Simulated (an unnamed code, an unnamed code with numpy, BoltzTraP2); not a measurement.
# PbSe: band edges, effective masses and transport, part 2 of 2

Aim: where do the bands of PbSe have their extrema, how heavy are electrons and holes, and what Seebeck coefficient follows?

unnamed code; DFT LDA, scalar-relativistic, plane waves, PAW.

So far, gap on the ground-state mesh (eV): step 2 (a first look on a coarse mesh) 1.11; step 3 (relaxation) 0.816; step 5 (tighter thresholds) 0.811; step 6 (bands over the whole zone) 0.811.

## 10. Boltzmann transport at constant relaxation time

Boltzmann transport with one relaxation time: doping only moves the chemical potential, and τ drops out of the Seebeck and Hall coefficients.

This step: DFT LDA, scalar-relativistic, plane waves, PAW (unnamed code with numpy post-processing).

Numbers from this step:

- hole density-of-states mass at 300 K: 0.451 m_e, all valleys
- electron density-of-states mass at 300 K: 0.156 m_e, all valleys; rough where light
- gap used: 0.552 eV

Rigid bands, constant relaxation time; rows that the mesh does not resolve are left out. Transport, by row, the first 40 of 43 rows:

| T (K) | doping (cm^-3, + holes) | mu - E_VBM (eV) | S x (uV/K) | S y (uV/K) | S z (uV/K) | sigma/tau x (1/(Ω m s)) | sigma/tau y (1/(Ω m s)) | sigma/tau z (1/(Ω m s)) | kappa_e/tau x (W/(m K s)) | kappa_e/tau y (W/(m K s)) | kappa_e/tau z (W/(m K s)) | S² sigma/tau x (W/(m K² s)) | S² sigma/tau y (W/(m K² s)) | S² sigma/tau z (W/(m K² s)) | R_H, B along z (cm³/C) | Lorenz number (1e-8 V²/K²) | conductivity mass (m_e) | minority/majority carriers | mean S with tau ~ 1/DOS (uV/K) |
| --- | --- | --- | --- | --- | --- | --- | --- | --- | --- | --- | --- | --- | --- | --- | --- | --- | --- | --- | --- |
| 300 | -1.00e21 | 0.8975 | -33.3 | -49.5 | -44.3 | 5.21e19 | 2.22e20 | 6.44e19 | 3.63e14 | 1.49e15 | 4.34e14 | 5.79e10 | 5.43e11 | 1.26e11 | -0.00476 | 2.25 | 0.25 | 6.40e-18 | -28.9 |
| 300 | -3.00e20 | 0.7854 | -65.7 | -100.4 | -74.8 | 2.50e19 | 7.34e19 | 2.54e19 | 1.68e14 | 4.84e14 | 1.84e14 | 1.08e11 | 7.40e11 | 1.42e11 | -0.0137 | 2.25 | 0.205 | 1.60e-15 | -29.7 |
| 300 | -1.00e20 | 0.7197 | -99.8 | -165.2 | -103.7 | 1.20e19 | 2.29e19 | 1.16e19 | 8.08e13 | 1.60e14 | 8.42e13 | 1.19e11 | 6.24e11 | 1.25e11 | -0.0393 | 2.33 | 0.182 | 6.20e-14 | -10.4 |
| 300 | -3.00e19 | 0.6655 | -138.9 | -230.5 | -138.4 | 4.96e18 | 5.98e18 | 4.84e18 | 3.71e13 | 5.70e13 | 3.76e13 | 9.57e10 | 3.18e11 | 9.27e10 | -0.146 | 2.78 | 0.161 | 1.70e-12 | -0.1 |
| 300 | 1.00e17 | 0.1119 | 669 | 658.4 | 664.2 | 2.64e16 | 1.87e15 | 2.51e16 | 1.44e11 | 1.19e10 | 1.39e11 | 1.18e10 | 8.10e8 | 1.11e10 | 56.3 | 1.85 | 0.158 | 6.20e-7 | 576.4 |
| 300 | 1.00e18 | 0.052 | 471.1 | 461.2 | 466.5 | 2.64e17 | 1.86e16 | 2.51e17 | 1.44e12 | 1.18e11 | 1.39e12 | 5.85e10 | 3.96e9 | 5.46e10 | 5.63 | 1.84 | 0.159 | 6.10e-9 | 380 |
| 300 | 3.00e18 | 0.0226 | 377.6 | 369 | 373.2 | 7.90e17 | 5.54e16 | 7.50e17 | 4.31e12 | 3.52e11 | 4.14e12 | 1.13e11 | 7.54e9 | 1.05e11 | 1.87 | 1.84 | 0.159 | 6.60e-10 | 289.7 |
| 300 | 1.00e19 | -0.0117 | 277.2 | 272.7 | 273.8 | 2.62e18 | 1.80e17 | 2.48e18 | 1.43e13 | 1.15e12 | 1.36e13 | 2.02e11 | 1.34e10 | 1.86e11 | 0.56 | 1.83 | 0.16 | 5.20e-11 | 199.2 |
| 300 | 1.00e20 | -0.1046 | 107.7 | 119.4 | 107.1 | 2.39e19 | 1.64e18 | 2.21e19 | 1.45e14 | 1.10e13 | 1.36e14 | 2.78e11 | 2.34e10 | 2.53e11 | 0.0551 | 2.04 | 0.177 | 1.40e-13 | 58.5 |
| 300 | 3.00e20 | -0.1855 | 55.9 | 72.2 | 61.1 | 5.79e19 | 4.53e18 | 5.31e19 | 3.87e14 | 3.34e13 | 3.80e14 | 1.81e11 | 2.36e10 | 1.98e11 | 0.0174 | 2.31 | 0.219 | 2.10e-15 | 14 |
| 300 | 1.00e21 | -0.3019 | 43.3 | 68.1 | 56.5 | 1.18e20 | 1.26e19 | 1.25e20 | 8.97e14 | 9.82e13 | 9.58e14 | 2.21e11 | 5.86e10 | 4.00e11 | 0.00399 | 2.55 | 0.331 | 7.00e-18 | -32 |
| 600 | -1.00e21 | 0.888 | -68.7 | -87.5 | -81.1 | 5.01e19 | 2.13e20 | 6.18e19 | 6.60e14 | 2.46e15 | 7.93e14 | 2.37e11 | 1.63e12 | 4.07e11 | -0.0047 | 2.01 | 0.26 | 1.40e-9 | -51.6 |
| 600 | -3.00e20 | 0.7588 | -121.2 | -166.6 | -137 | 2.18e19 | 6.92e19 | 2.35e19 | 2.62e14 | 7.88e14 | 3.05e14 | 3.21e11 | 1.92e12 | 4.42e11 | -0.0144 | 1.97 | 0.221 | 5.80e-8 | -48.3 |
| 600 | -1.00e20 | 0.6761 | -178.6 | -248.1 | -190.8 | 9.35e18 | 2.28e19 | 9.60e18 | 1.14e14 | 2.76e14 | 1.32e14 | 2.98e11 | 1.40e12 | 3.49e11 | -0.0417 | 2.08 | 0.203 | 8.60e-7 | -51.1 |
| 600 | -3.00e19 | 0.6008 | -250.2 | -340.5 | -259 | 3.36e18 | 6.64e18 | 3.40e18 | 4.40e13 | 9.13e13 | 5.03e13 | 2.10e11 | 7.70e11 | 2.28e11 | -0.142 | 2.31 | 0.189 | 1.20e-5 | -100.5 |
| 600 | -1.00e19 | 0.5385 | -326.4 | -427.2 | -333.6 | 1.23e18 | 2.18e18 | 1.24e18 | 1.71e13 | 3.29e13 | 1.93e13 | 1.31e11 | 3.98e11 | 1.38e11 | -0.436 | 2.49 | 0.182 | 1.20e-4 | -175.2 |
| 600 | -3.00e18 | 0.4739 | -417.8 | -526.2 | -424.5 | 3.85e17 | 6.50e17 | 3.89e17 | 6.56e12 | 1.04e13 | 7.20e12 | 6.72e10 | 1.80e11 | 7.01e10 | -1.47 | 2.83 | 0.178 | 0.0014 | -270.4 |
| 600 | -1.00e18 | 0.4169 | -481.8 | -617.1 | -490 | 1.34e17 | 2.19e17 | 1.35e17 | 5.34e12 | 3.84e12 | 5.43e12 | 3.11e10 | 8.33e10 | 3.25e10 | -4.28 | 4.99 | 0.176 | 0.013 | -358.1 |
| 600 | -1.00e17 | 0.3258 | -58.3 | -720.4 | -85.5 | 3.90e16 | 3.90e16 | 3.83e16 | 1.25e13 | 2.38e12 | 1.24e13 | 1.33e8 | 2.02e10 | 2.80e8 | -13.5 | 39.1 | - | 0.43 | -394.9 |
| 600 | 1.00e17 | 0.2821 | 420.1 | -609.6 | 404.1 | 4.75e16 | 1.90e16 | 4.54e16 | 1.04e13 | 3.88e12 | 1.05e13 | 8.38e9 | 7.06e9 | 7.42e9 | -6.74 | 37 | - | 0.43 | -138.8 |
| 600 | 1.00e18 | 0.1911 | 558.2 | 356.7 | 560.6 | 2.19e17 | 1.89e16 | 2.07e17 | 4.51e12 | 3.86e12 | 4.64e12 | 6.84e10 | 2.40e9 | 6.50e10 | 4.24 | 4.88 | 0.192 | 0.013 | 429.1 |
| 600 | 3.00e18 | 0.1345 | 474.8 | 467.5 | 478.1 | 6.45e17 | 4.86e16 | 6.08e17 | 7.70e12 | 2.09e12 | 7.97e12 | 1.45e11 | 1.06e10 | 1.39e11 | 1.79 | 2.27 | 0.195 | 0.0014 | 389.7 |
| 600 | 1.00e19 | 0.0707 | 373.6 | 393.6 | 377.2 | 2.13e18 | 1.58e17 | 2.01e18 | 2.34e13 | 2.72e12 | 2.42e13 | 2.97e11 | 2.45e10 | 2.85e11 | 0.553 | 1.96 | 0.197 | 1.30e-4 | 295 |
| 600 | 3.00e19 | 0.0095 | 282.4 | 306.6 | 286.7 | 6.26e18 | 4.67e17 | 5.89e18 | 6.95e13 | 7.00e12 | 7.20e13 | 4.99e11 | 4.39e10 | 4.84e11 | 0.184 | 1.96 | 0.201 | 1.30e-5 | 206.4 |
| 600 | 1.00e20 | -0.0668 | 190 | 218.7 | 196.4 | 1.94e19 | 1.50e18 | 1.83e19 | 2.29e14 | 2.28e13 | 2.38e14 | 7.01e11 | 7.19e10 | 7.07e11 | 0.0542 | 2.08 | 0.215 | 8.80e-7 | 116 |
| 600 | 3.00e20 | -0.1542 | 123.9 | 157.9 | 134.8 | 4.86e19 | 4.18e18 | 4.68e19 | 6.44e14 | 6.62e13 | 6.70e14 | 7.45e11 | 1.04e11 | 8.51e11 | 0.017 | 2.31 | 0.255 | 5.40e-8 | 43.5 |
| 600 | 1.00e21 | -0.2727 | 88.7 | 120.1 | 100.3 | 1.09e20 | 1.20e19 | 1.16e20 | 1.61e15 | 1.76e14 | 1.62e15 | 8.58e11 | 1.72e11 | 1.17e12 | 0.00398 | 2.4 | 0.357 | 1.60e-9 | -15.9 |
| 900 | -1.00e21 | 0.8712 | -105 | -115.9 | -117.7 | 4.83e19 | 2.02e20 | 6.01e19 | 9.77e14 | 3.08e15 | 1.21e15 | 5.33e11 | 2.71e12 | 8.32e11 | -0.00462 | 1.89 | 0.273 | 1.50e-6 | -68.3 |
| 900 | -3.00e20 | 0.7195 | -169 | -207 | -186 | 1.90e19 | 6.51e19 | 2.15e19 | 3.43e14 | 9.66e14 | 4.12e14 | 5.43e11 | 2.79e12 | 7.44e11 | -0.0149 | 1.81 | 0.24 | 3.60e-5 | -81.5 |
| 900 | -1.00e20 | 0.6144 | -239.8 | -295.6 | -256.3 | 7.45e18 | 2.19e19 | 8.10e18 | 1.40e14 | 3.35e14 | 1.66e14 | 4.28e11 | 1.91e12 | 5.32e11 | -0.0438 | 1.9 | 0.226 | 4.20e-4 | -116 |
| 900 | -3.00e19 | 0.5131 | -318.5 | -395 | -334.9 | 2.48e18 | 6.58e18 | 2.66e18 | 7.32e13 | 1.07e14 | 8.23e13 | 2.52e11 | 1.03e12 | 2.98e11 | -0.144 | 2.49 | 0.218 | 0.0052 | -188.1 |
| 900 | -1.00e19 | 0.4284 | -327.8 | -481.7 | -348.7 | 9.55e17 | 2.29e18 | 1.01e18 | 9.59e13 | 4.56e13 | 1.01e14 | 1.03e11 | 5.30e11 | 1.23e11 | -0.383 | 6.32 | - | 0.044 | -256.5 |
| 900 | -3.00e18 | 0.3562 | -103.3 | -542.3 | -134.3 | 5.43e17 | 9.25e17 | 5.61e17 | 1.50e14 | 3.68e13 | 1.58e14 | 5.80e9 | 2.72e11 | 1.01e10 | -0.65 | 18.9 | - | 0.28 | -260.2 |
| 900 | -1.00e18 | 0.3243 | 86 | -551.3 | 56.9 | 5.20e17 | 6.28e17 | 5.26e17 | 1.57e14 | 4.24e13 | 1.67e14 | 3.84e9 | 1.91e11 | 1.70e9 | -0.632 | 24.3 | - | 0.64 | -206.5 |
| 900 | -1.00e17 | 0.3086 | 177.5 | -546.3 | 152.4 | 5.39e17 | 5.23e17 | 5.42e17 | 1.52e14 | 4.71e13 | 1.63e14 | 1.70e10 | 1.56e11 | 1.26e10 | -0.568 | 25.1 | - | 0.96 | -160.7 |
| 900 | 1.00e17 | 0.3051 | 196.7 | -544 | 172.6 | 5.47e17 | 5.03e17 | 5.48e17 | 1.50e14 | 4.83e13 | 1.61e14 | 2.11e10 | 1.49e11 | 1.63e10 | -0.549 | 25 | - | 0.96 | -148.6 |
| 900 | 1.00e18 | 0.2895 | 273.5 | -527 | 254.9 | 5.93e17 | 4.24e17 | 5.90e17 | 1.40e14 | 5.45e13 | 1.51e14 | 4.44e10 | 1.18e11 | 3.83e10 | -0.449 | 23.9 | - | 0.64 | -87.8 |
| 900 | 3.00e18 | 0.2576 | 378.3 | -447.9 | 370.8 | 7.65e17 | 3.13e17 | 7.52e17 | 1.14e14 | 6.96e13 | 1.24e14 | 1.09e11 | 6.28e10 | 1.03e11 | -0.201 | 18.7 | - | 0.28 | 54.6 |
| 900 | 1.00e19 | 0.1856 | 422 | -29.3 | 427.2 | 1.70e18 | 2.43e17 | 1.65e18 | 7.48e13 | 8.66e13 | 8.00e13 | 3.02e11 | 2.09e8 | 3.01e11 | 0.199 | 7.48 | - | 0.045 | 260.1 |
| 900 | 3.00e19 | 0.1013 | 356.5 | 301.9 | 364.6 | 4.71e18 | 4.40e17 | 4.58e18 | 9.96e13 | 5.37e13 | 1.02e14 | 5.99e11 | 4.01e10 | 6.09e11 | 0.156 | 2.91 | 0.262 | 0.0052 | 253.6 |

Mean of the diagonal. Seebeck coefficient against p-type doping:

| p-type doping (cm^-3) | 300 K (μV/K) | 600 K (μV/K) | 900 K (μV/K) |
| --- | --- | --- | --- |
| 1.0e17 | 664 | 71.5 | -58.2 |
| 1.0e18 | 466 | 492 | 0.4 |
| 3.0e18 | 373 | 473 | 100 |
| 1.0e19 | 275 | 381 | 273 |
| 3.0e19 | - | 292 | 341 |
| 1.0e20 | 111 | 202 | 277 |
| 3.0e20 | 63.1 | 139 | 205 |
| 1.0e21 | 56 | 103 | 144 |

The density of states has structure finer than the step of the table below, so its rows give means over 0.1 eV, whole bins alone (the curve runs from -1.5 to 2.04 eV). Peaks (eV: height): -1.30: 4.76, -0.76: 3.71, -0.48: 3.63, 1.66: 2.23.

Density of states against energy, zero at the valence-band maximum; means over each step:

energy (eV), density of states (states/eV/cell) and a bar:
```
     -1.4       4.41 ############################
     -1.3       4.68 ##############################
     -1.2       4.44 ############################
     -1.1       3.44 ######################
     -1.0       2.89 ###################
     -0.9       3.04 ###################
     -0.8       3.45 ######################
     -0.7       3.48 ######################
     -0.6       2.76 ##################
     -0.5       3.22 #####################
     -0.4       2.43 ################
     -0.3       1.07 #######
     -0.2       0.36 ##
     -0.1       0.17 #
      0.0       0.02 
      0.1       0.00 
      0.2       0.00 
      0.3       0.00 
      0.4       0.00 
      0.5       0.00 
      0.6       0.01 
      0.7       0.14 #
      0.8       0.50 ###
      0.9       0.90 ######
      1.0       0.93 ######
      1.1       0.95 ######
      1.2       1.18 ########
      1.3       1.41 #########
      1.4       1.63 ##########
      1.5       1.88 ############
      1.6       2.03 #############
      1.7       2.06 #############
      1.8       1.94 ############
      1.9       1.92 ############
```

The hot, lightly doped rows show conduction by both carriers. Its onset is set by the gap, which a semilocal level does not get right.

Settings: bands on 14×14×12 points, 2381 star functions (5 a point), sums on 88×88×77; no shift of the gap.

The thermal density-of-states mass of electrons, 0.16 mₑ, agrees with 0.16 mₑ from the curvature and the valley count.

## 11. The same bands in BoltzTraP2

BoltzTraP2 reads the same dense bands, as an independent check.

This step: DFT LDA, scalar-relativistic, plane waves, PAW; rigid bands, constant relaxation time (BoltzTraP2 26.3.1).

On the command line:

```console
> btp2 -vv -n 2 interpolate -m 5 -e -0.1 -E 0.1 boltztrap.boltztrap
> btp2 -vv -n 2 integrate interpolation.bt2 300:1000:300
```

The job ended after 2.7 s (2 threads of AMD EPYC 9R45, shared host; peak memory 0.97 GiB; 3.1 s of CPU time).

Resolved: 1.6 or more steps of the interpolation mesh to the thermal or Fermi wavevector, and some 400 points in the thermal shell; interpolated between the rows of .condtens and .halltens to the stated doping. Transport, by row:

| T (K) | doping (cm^-3, + holes) | mu - E_VBM (eV) | S x (uV/K) | S y (uV/K) | S z (uV/K) | sigma/tau x (1/(Ω m s)) | sigma/tau y (1/(Ω m s)) | sigma/tau z (1/(Ω m s)) | kappa_e/tau x (W/(m K s)) | kappa_e/tau y (W/(m K s)) | kappa_e/tau z (W/(m K s)) | R_H xyz, B along z (cm³/C) | resolved by the mesh |
| --- | --- | --- | --- | --- | --- | --- | --- | --- | --- | --- | --- | --- | --- |
| 300 | -1.00e21 | 0.8971 | -31.8 | -49.2 | -41 | 5.21e19 | 2.17e20 | 6.35e19 | 3.63e14 | 1.53e15 | 4.42e14 | -0.00484 | no |
| 300 | -3.00e20 | 0.7853 | -64.8 | -104 | -80.8 | 2.41e19 | 7.30e19 | 2.59e19 | 1.73e14 | 4.77e14 | 1.70e14 | -0.0142 | no |
| 300 | -1.00e20 | 0.719 | -86.9 | -163.6 | -97.5 | 1.28e19 | 2.26e19 | 1.09e19 | 7.99e13 | 1.59e14 | 9.41e13 | -0.0389 | no |
| 300 | -3.00e19 | 0.6651 | -160.8 | -232.6 | -117.1 | 5.02e18 | 5.90e18 | 5.46e18 | 2.88e13 | 5.56e13 | 3.80e13 | -0.14 | no |
| 300 | -1.00e19 | 0.6209 | -208.1 | -268.7 | -191.6 | 1.69e18 | 1.80e18 | 2.19e18 | 1.65e13 | 2.33e13 | 1.16e13 | -0.507 | no |
| 300 | -1.00e18 | 0.5402 | -258.1 | -368 | -433.4 | 2.57e17 | 1.69e17 | 1.40e17 | 2.59e12 | 2.56e12 | 6.12e11 | -6.72 | no |
| 300 | 1.00e18 | 0.0538 | 483.8 | 449.9 | 507.2 | 2.08e17 | 1.96e16 | 2.07e17 | 1.82e12 | 1.20e11 | 8.84e11 | 6.5 | no |
| 300 | 1.00e19 | -0.0103 | 311.9 | 258.7 | 303.4 | 1.99e18 | 1.89e17 | 2.22e18 | 1.55e13 | 1.23e12 | 9.50e12 | 0.591 | no |
| 300 | 3.00e19 | -0.0482 | 242.2 | 181.4 | 199.5 | 6.40e18 | 5.32e17 | 7.38e18 | 3.41e13 | 3.73e12 | 3.26e13 | 0.167 | no |
| 300 | 1.00e20 | -0.1051 | 120.6 | 121.6 | 95 | 2.78e19 | 1.63e18 | 2.32e19 | 1.09e14 | 1.12e13 | 1.41e14 | 0.0475 | no |
| 300 | 3.00e20 | -0.1841 | 29.9 | 72.2 | 63.6 | 5.79e19 | 4.56e18 | 5.12e19 | 3.98e14 | 3.23e13 | 3.85e14 | 0.0207 | no |
| 300 | 1.00e21 | -0.3019 | 68 | 70.1 | 46.1 | 1.18e20 | 1.25e19 | 1.24e20 | 8.40e14 | 9.77e13 | 9.77e14 | 0.00336 | no |
| 600 | -1.00e21 | 0.8878 | -69.7 | -87.6 | -80.7 | 5.00e19 | 2.12e20 | 6.16e19 | 6.56e14 | 2.47e15 | 7.95e14 | -0.00469 | no |
| 600 | -3.00e20 | 0.7585 | -119.9 | -167 | -137.8 | 2.17e19 | 6.90e19 | 2.34e19 | 2.67e14 | 7.83e14 | 3.03e14 | -0.0145 | no |
| 600 | -1.00e20 | 0.6757 | -177.5 | -248.8 | -187.9 | 9.42e18 | 2.26e19 | 9.63e18 | 1.11e14 | 2.74e14 | 1.36e14 | -0.0416 | no |
| 600 | -3.00e19 | 0.6002 | -254.6 | -341.7 | -258.7 | 3.31e18 | 6.58e18 | 3.44e18 | 4.19e13 | 9.02e13 | 4.81e13 | -0.141 | no |
| 600 | -1.00e19 | 0.5377 | -328 | -428.4 | -342.5 | 1.20e18 | 2.15e18 | 1.22e18 | 1.74e13 | 3.27e13 | 1.68e13 | -0.441 | no |
| 600 | -1.00e18 | 0.4158 | -475.7 | -617.7 | -504.8 | 1.34e17 | 2.15e17 | 1.28e17 | 5.54e12 | 3.85e12 | 5.16e12 | -4.41 | no |
| 600 | 1.00e18 | 0.1918 | 569.3 | 350.7 | 565.2 | 2.11e17 | 1.92e16 | 2.03e17 | 4.30e12 | 3.88e12 | 4.46e12 | 4.07 | no |
| 600 | 1.00e19 | 0.0713 | 385.2 | 389.5 | 380.7 | 2.06e18 | 1.60e17 | 1.98e18 | 2.03e13 | 2.79e12 | 2.27e13 | 0.534 | no |
| 600 | 3.00e19 | 0.0099 | 291.9 | 303.7 | 287.9 | 6.19e18 | 4.70e17 | 5.90e18 | 6.00e13 | 7.20e12 | 6.92e13 | 0.176 | no |
| 600 | 1.00e20 | -0.0665 | 190.3 | 218.2 | 194.5 | 2.01e19 | 1.50e18 | 1.85e19 | 2.09e14 | 2.29e13 | 2.38e14 | 0.0528 | no |
| 600 | 3.00e20 | -0.1537 | 115.5 | 157.7 | 134.9 | 4.92e19 | 4.17e18 | 4.66e19 | 6.72e14 | 6.58e13 | 6.71e14 | 0.0179 | no |
| 600 | 1.00e21 | -0.2725 | 94.3 | 120.3 | 98.9 | 1.08e20 | 1.19e19 | 1.16e20 | 1.58e15 | 1.76e14 | 1.64e15 | 0.00382 | no |
| 900 | -1.00e21 | 0.871 | -105.6 | -115.9 | -117.6 | 4.82e19 | 2.01e20 | 6.00e19 | 9.74e14 | 3.07e15 | 1.21e15 | -0.00462 | yes |
| 900 | -3.00e20 | 0.7191 | -168.7 | -207.3 | -185.7 | 1.90e19 | 6.49e19 | 2.15e19 | 3.44e14 | 9.62e14 | 4.13e14 | -0.0149 | no |
| 900 | -1.00e20 | 0.614 | -239.9 | -296 | -255.5 | 7.43e18 | 2.18e19 | 8.11e18 | 1.39e14 | 3.33e14 | 1.66e14 | -0.0437 | yes |
| 900 | -3.00e19 | 0.5126 | -318.9 | -395.5 | -335.6 | 2.47e18 | 6.55e18 | 2.65e18 | 7.32e13 | 1.07e14 | 8.12e13 | -0.144 | yes |
| 900 | -1.00e19 | 0.4279 | -325.8 | -482.1 | -348.9 | 9.53e17 | 2.27e18 | 1.01e18 | 9.67e13 | 4.56e13 | 1.01e14 | -0.384 | no |
| 900 | -1.00e18 | 0.3252 | 80.9 | -550.4 | 51.3 | 5.22e17 | 6.36e17 | 5.28e17 | 1.57e14 | 4.24e13 | 1.67e14 | -0.631 | no |
| 900 | 1.00e18 | 0.2887 | 277.1 | -524.1 | 258.3 | 5.99e17 | 4.21e17 | 5.94e17 | 1.39e14 | 5.51e13 | 1.50e14 | -0.442 | no |
| 900 | 1.00e19 | 0.186 | 423.8 | -31.1 | 427.2 | 1.69e18 | 2.45e17 | 1.65e18 | 7.40e13 | 8.66e13 | 7.99e13 | 0.192 | yes |
| 900 | 3.00e19 | 0.1017 | 358.1 | 299.7 | 364.6 | 4.72e18 | 4.42e17 | 4.58e18 | 9.63e13 | 5.39e13 | 1.01e14 | 0.154 | yes |
| 900 | 1.00e20 | 0.0013 | 263.2 | 294 | 272.3 | 1.49e19 | 1.32e18 | 1.45e19 | 2.69e14 | 4.32e13 | 2.76e14 | 0.0513 | yes |
| 900 | 3.00e20 | -0.1012 | 185.9 | 227.3 | 197.8 | 3.94e19 | 3.74e18 | 3.89e19 | 7.65e14 | 8.59e13 | 7.43e14 | 0.0165 | no |
| 900 | 1.00e21 | -0.2336 | 131.7 | 163.5 | 136.6 | 9.77e19 | 1.11e19 | 1.03e20 | 1.98e15 | 2.22e14 | 1.85e15 | 0.00378 | yes |

Where its mesh resolves the carriers it lies within 1 µV/K of the own sums, in the mean over directions.

## 12. Summary of results

| Property | Result |
| --- | --- |
| gap | 0.552 eV, direct |
| valence-band maximum | Γ–Σ0 at 0.73 |
| conduction-band minimum | Γ–Σ0 at 0.74 |
| electron masses (mₑ) | 0.0756, 0.0958, 0.136 |
| electron valleys | 2 |
| hole masses (mₑ) | 0.0786, 0.114, 0.719 |
| hole valleys | 2 |
| Seebeck coefficient at 300 K, p-type 1e19 cm⁻³ (x, y, z) | 277, 273, 274 µV/K |

PbSe has a direct gap of 0.55 eV at this level, from Γ–Σ0 at 0.73 to Γ–Σ0 at 0.74, with conductivity masses of 0.097 mₑ (from the curvature) for electrons and 0.13 mₑ for holes. The conduction valley is anisotropic: its heaviest mass is 1.8 times its lightest. It turns non-parabolic quickly (1.3 per eV), so the mass rises with filling. A second conduction valley lies only 0.122 eV higher and fills at high doping or temperature. At 1e20 cm⁻³ and 300 K the power factor over τ is larger for electrons, by a factor of 1.6; equal relaxation times are assumed, which favours heavy bands. At low doping and high temperature, carriers excited across this gap cut the Seebeck coefficient and raise the Lorenz number. BoltzTraP2 and the finer own interpolation differ by 0 µV/K in the median over 7 shared points, 1 at most. Between 1e17 and 1e18 cm⁻³ the Seebeck coefficient of holes falls by 198 µV/K, the (k/e) ln 10 = 198 µV/K a decade of a non-degenerate gas. The Lorenz number goes from 1.85 there (1.86 for one parabolic band at constant τ) to 2.55 at 1e21 cm⁻³, near the degenerate limit of 2.44, in 1e-8 V²/K². Semilocal functionals usually give gaps that are too small, and light masses that are too light along with them. Spin–orbit coupling is left out, which can shift and split bands of the heavier elements. Principal masses come from a fit over all directions and scatter against single directions by up to about 15 % where the bands are not parabolic.

[Launcher and loader lines and one remark on files are left out of these logs.]

[Logs are printed without paths, hosts, clocks, repeated set-up lines and the standing remarks that a program may print on its own settings, such as how far it seeks lower states.]

[Hosts, paths, dates, database ids (printed as entryN), source tags and the programs' standing remarks are cut or masked in the printed files.]
